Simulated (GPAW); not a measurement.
## SiC (Moissanite): what the settings do to the optical spectrum

Settings are changed, step by step, from a base run on SiC (Moissanite).

Calculated with GPAW 26.7.0; DFT, PBE, plane-wave PAW (GPAW data sets), scalar-relativistic, RPA, optical limit.

### Step 1. Starting point

Symmetry: P6_3mc, No. 186, hexagonal system. The conventional cell has a = 3.076 Å, b = 3.076 Å, c = 5.048 Å, α = 90.00°, β = 90.00°, γ = 120.00°. Nearest to Si lie 4 C at 1.87 to 1.94 Å. C has 4 Si at 1.87 to 1.94 Å nearest. Farther neighbours are not listed.

As a file:

```xyz
4
Lattice="3.0760 0.0000 0.0000 -1.5380 2.6639 0.0000 0.0000 0.0000 5.0480" Properties=species:S:1:pos:R:3 pbc="T T T"
Si    1.5380    0.8880    2.5240
Si    0.0000    1.7759    0.0000
C     1.5380    0.8880    4.4675
C     0.0000    1.7759    1.9435
```

### Step 2. Bands for the response

At the fixed density, many empty bands are solved on the mesh of the response, since the spectrum sums over them.

This step: DFT, PBE, plane-wave PAW (GPAW data sets), scalar-relativistic, bands at fixed density (GPAW 26.7.0).

nscf.py reads:

```python
from ase.dft.bandgap import bandgap
from gpaw import GPAW, FermiDirac

calc = GPAW('gs.gpw').fixed_density(kpts={'size': (12, 12, 7), 'gamma': True}, nbands=39, convergence={'bands': 33},
                                    occupations=FermiDirac(0.001), txt='nscf.txt')
print('gap (eV)', bandgap(calc, output=None)[0])
print('direct gap (eV)', bandgap(calc, direct=True, output=None)[0])
print('top band over the Fermi level (eV)', min(calc.get_eigenvalues(kpt=k)[32] for k in range(len(calc.get_ibz_k_points()))) - calc.get_fermi_level())
calc.write('full.gpw', mode='all')
```

Run with:

```
> OMP_NUM_THREADS=1 python nscf.py
```

Numbers of over 12 decimals in the logs are rounded to 6 here.

Output:

```text
Diagonalizing LCAO Hamiltonian
Converting LCAO to pw mode
convergence criteria:
- Maximum integral of absolute [eigenst]ate change: 4e-08 eV^2 / valence electron
maximum number of iterations: 150

SCF iterations
|iter     |      energy | eigst |  dens |
|iter:   1||             | +3.34 |       |
|iter:   2||             | +1.85 |       |
|iter:   3||             | +0.74 |       |
[...]
|iter:  12||             | -6.30 |       |
|iter:  13||             | -6.86 |       |
|iter:  14||             | -7.54c|       |
SCF steps: 14
  __  _  _
 | _ |_)|_||  |
 |__||  | ||/\| - 26.7.0

Versions:
  Python: 3.12.14
  ASE:    3.29.0
  Numpy:  2.5.5
  Scipy:  1.18.1
  Libxc:  7.0.0

Input parameters:
  mode=PW(ecut=550.0),
  convergence={'bands': 33},
  gpts=array([18, 18, 28]),
  kpts=MonkhorstPack(size=(12, 12, 7), gamma=True),
  maxiter=150,
  nbands=39,
  occupations=Occupations(name='fermi-dirac', width=0.001, fixmagmom=False),
  parallel={},
  xc=XC(name='PBE')

--- standard output ---
gap (eV) 2.314489
direct gap (eV) 4.070247
top band over the Fermi level (eV) 28.096071
```

It took 2.2 min on 1 thread of Arm Neoverse V1, shared host; peak memory 0.28 GiB.

This step gave:

| Item | Value |
| --- | --- |
| gap on the k-mesh | 2.314 eV |
| direct gap on the mesh | 4.070 eV |

### Step 3. Dielectric function, RPA

Transitions between filled and empty bands, summed over the zone, give the optical response, so mesh, band count and broadening shape it.

The induced potential is part of this response.

This step: DFT, PBE, plane-wave PAW (GPAW data sets), scalar-relativistic, RPA, optical limit (GPAW 26.7.0).

df.py reads:

```python
from gpaw.response.df import DielectricFunction

df = DielectricFunction('full.gpw', frequencies={'type': 'nonlinear', 'domega0': 0.03, 'omega2': 8},
                        ecut=70,
                        eta=0.12,
                        nbands=33,
                        txt='df.txt')
for direction in ['x', 'z']:
    df.get_dielectric_function(xc='RPA', direction=direction, filename=f'df_{direction}.csv')
```

Run with:

```
> OMP_NUM_THREADS=1 python df.py
```

Output:

```text
Using integrator: PointIntegrator
NonLinearFrequencyDescriptor(from 0.000 to 49.084 eV, 463 points)
Nonperiodic BCs:  [False False False]
Using integrator: PointIntegrator
NonLinearFrequencyDescriptor(from 0.000 to 49.084 eV, 463 points)
Nonperiodic BCs:  [False False False]

Calculating chi0 body with:
    Ground state adapter containing:
    Number of spins: 1
    Number of kpoints: 1008
    Number of irreducible kpoints: 112
    Number of completely occupied states: 8
    Number of partially occupied states: 8

    Linear response parametrization:
    q_c: [0.0, 0.0, 0.0]
[...]
Calculating chi0 optical extensions with:
    Ground state adapter containing:
    Number of spins: 1
    Number of kpoints: 1008
    Number of irreducible kpoints: 112
    Number of completely occupied states: 8
    Number of partially occupied states: 8

    Linear response parametrization:
    Number of frequency points: 463
    Planewave cutoff: 70.0
    Number of bands: 33
    Number of planewaves: 55
    Broadening (eta): 0.12
Integrating chi0 head and wings.

Symmetries of q_c:
    Direct symmetries (Uq -> q): 6
    Indirect symmetries (TUq -> q): 6
In total 12 allowed symmetries.

112 groups of equivalent kpoints. 88.888889% reduction.

Integral kind: spectral function wings
```

Elapsed: 14 s, on 1 thread; peak memory 0.29 GiB.

Read-outs, printed or worked out from the files:

| Property | Result |
| --- | --- |
| electronic dielectric constant ε∞, mean over x, y and z (by symmetry where fewer were run) | 6.757 |
| main peak of Im epsilon, first axis | 6.274 eV |

The Im ε has structure finer than the step of the table below, so its rows give means over 0.5 eV, whole bins alone (the curve runs from 0 to 14.0 eV). Peaks (eV: height): E ∥ x 6.28: 16.6, 7.38: 15.7; E ∥ z 5.22: 11.6, 5.82: 13.7, 6.33: 15.8.

Values under the direct gap are tails of Lorentzian lines. Table of Im ε by photon energy; means over each step:

```csv
photon energy (eV),E ∥ x,E ∥ z
0.5,0.0121,0.0156
1.0,0.0250,0.0324
1.5,0.0397,0.0520
2.0,0.0575,0.0767
2.5,0.0807,0.110
3.0,0.113,0.161
3.5,0.164,0.247
4.0,0.256,0.436
4.5,0.545,1.32
5.0,1.83,7.00
5.5,4.53,10.3
6.0,12.2,13.2
6.5,14.4,14.9
7.0,13.9,14.5
7.5,13.5,13.6
8.0,10.7,11.1
8.5,9.90,8.54
9.0,9.68,7.95
9.5,6.80,5.92
10.0,5.75,5.05
10.5,4.94,4.30
11.0,4.71,3.79
11.5,3.44,2.80
12.0,3.05,3.06
12.5,2.26,2.55
13.0,2.30,2.36
13.5,2.11,1.80
```

### Step 4. ALDA kernel with scissors of 2 eV

ALDA on top of RPA lets exchange and correlation respond too.

This step: DFT, PBE, plane-wave PAW (GPAW data sets), scalar-relativistic, linear-response TDDFT with the ALDA kernel, optical limit (GPAW 26.7.0).

df.py: that of step 3 with these lines changed.

```diff
@@ -6,4 +6,5 @@
                         nbands=33,
+                        eshift=2,
                         txt='df.txt')
 for direction in ['x', 'z']:
-    df.get_dielectric_function(xc='RPA', direction=direction, filename=f'df_{direction}.csv')
+    df.get_dielectric_function(xc='ALDA', direction=direction, filename=f'df_{direction}.csv')
```

Run with:

```
> OMP_NUM_THREADS=1 python df.py
```

Output:

```text
Using integrator: PointIntegrator
NonLinearFrequencyDescriptor(from 0.000 to 49.084 eV, 463 points)
Nonperiodic BCs:  [False False False]
Using integrator: PointIntegrator
NonLinearFrequencyDescriptor(from 0.000 to 49.084 eV, 463 points)
Nonperiodic BCs:  [False False False]

Calculating chi0 body with:
    Ground state adapter containing:
    Number of spins: 1
    Number of kpoints: 1008
    Number of irreducible kpoints: 112
    Number of completely occupied states: 8
    Number of partially occupied states: 8

    Linear response parametrization:
    q_c: [0.0, 0.0, 0.0]
[...]
Calculating chi0 optical extensions with:
    Ground state adapter containing:
    Number of spins: 1
    Number of kpoints: 1008
    Number of irreducible kpoints: 112
    Number of completely occupied states: 8
    Number of partially occupied states: 8

    Linear response parametrization:
    Number of frequency points: 463
    Planewave cutoff: 70.0
    Number of bands: 33
    Number of planewaves: 55
    Broadening (eta): 0.12
Integrating chi0 head and wings.

Symmetries of q_c:
    Direct symmetries (Uq -> q): 6
    Indirect symmetries (TUq -> q): 6
In total 12 allowed symmetries.

112 groups of equivalent kpoints. 88.888889% reduction.

Integral kind: spectral function wings
```

Elapsed: 18 s, on 1 thread; peak memory 0.52 GiB.

Read-outs, printed or worked out from the files:

```
electronic dielectric constant ε∞, mean over x, y and z (by symmetry where fewer were run) : 5.740
main peak of Im epsilon, first axis                                                        : 8.252 eV
```

The Im ε, E ∥ x has structure finer than the step of the table below, so its rows give means over 0.5 eV, whole bins alone (the curve runs from 0 to 14.0 eV). Peaks (eV: height): base run 6.28: 16.6, 7.38: 15.7; ALDA kernel with scissors of 2 eV 8.27: 18.5.

The runs together, line E ∥ x. The Im ε, E ∥ x by photon energy; means over each step:

```csv
photon energy (eV),base run,ALDA kernel with scissors of 2 eV
0.5,0.0121,0.00611
1.0,0.0250,0.0124
1.5,0.0397,0.0193
2.0,0.0575,0.0269
2.5,0.0807,0.0357
3.0,0.113,0.0463
3.5,0.164,0.0596
4.0,0.256,0.0768
4.5,0.545,0.100
5.0,1.83,0.135
5.5,4.53,0.189
6.0,12.2,0.292
6.5,14.4,0.621
7.0,13.9,2.09
7.5,13.5,5.29
8.0,10.7,14.1
8.5,9.90,15.7
9.0,9.68,15.1
9.5,6.80,13.8
10.0,5.75,11.1
10.5,4.94,10.1
11.0,4.71,9.71
11.5,3.44,6.69
12.0,3.05,5.63
12.5,2.26,4.86
13.0,2.30,4.50
13.5,2.11,3.34
```

ε∞ goes from 6.76 to 5.74 and the main peak goes from 6.27 to 8.25 eV, at about the same cost with the bands' step included (this step alone took 18 s, against 14 s). Kernel and scissors change together here, so their effects are mixed.

### Step 5. What came out

```yaml
electronic_dielectric_constant_eps_infinity_mean_over_x_y_and_z_by_symmetry_where_fewer_were_run_rpa: 6.76
main_peak_of_im_epsilon_first_axis: 6.27 eV
```

ε∞ moves in “ALDA kernel with scissors of 2 eV” (-15 %). On the mesh the gap is 2.31 eV and the least direct gap 4.07 eV, so on this mesh the band edges lie at different points. In the base spectrum excitons and phonon-assisted transitions are missing; PBE gaps are as a rule too small, which pulls the onset down and ε∞ up. The sum runs over mesh points, so small or evenly spaced maxima can still be ripples of the mesh.

[Machine, clock and banner lines and Python warnings are left out of the logs.]

[Logs are printed without paths, hosts, clocks, repeated set-up lines and the standing remarks that a program may print on its own settings, such as how far it seeks lower states.]

[Hosts, paths, dates, database ids (printed as entryN), source tags and the programs' standing remarks are cut or masked in the printed files.]
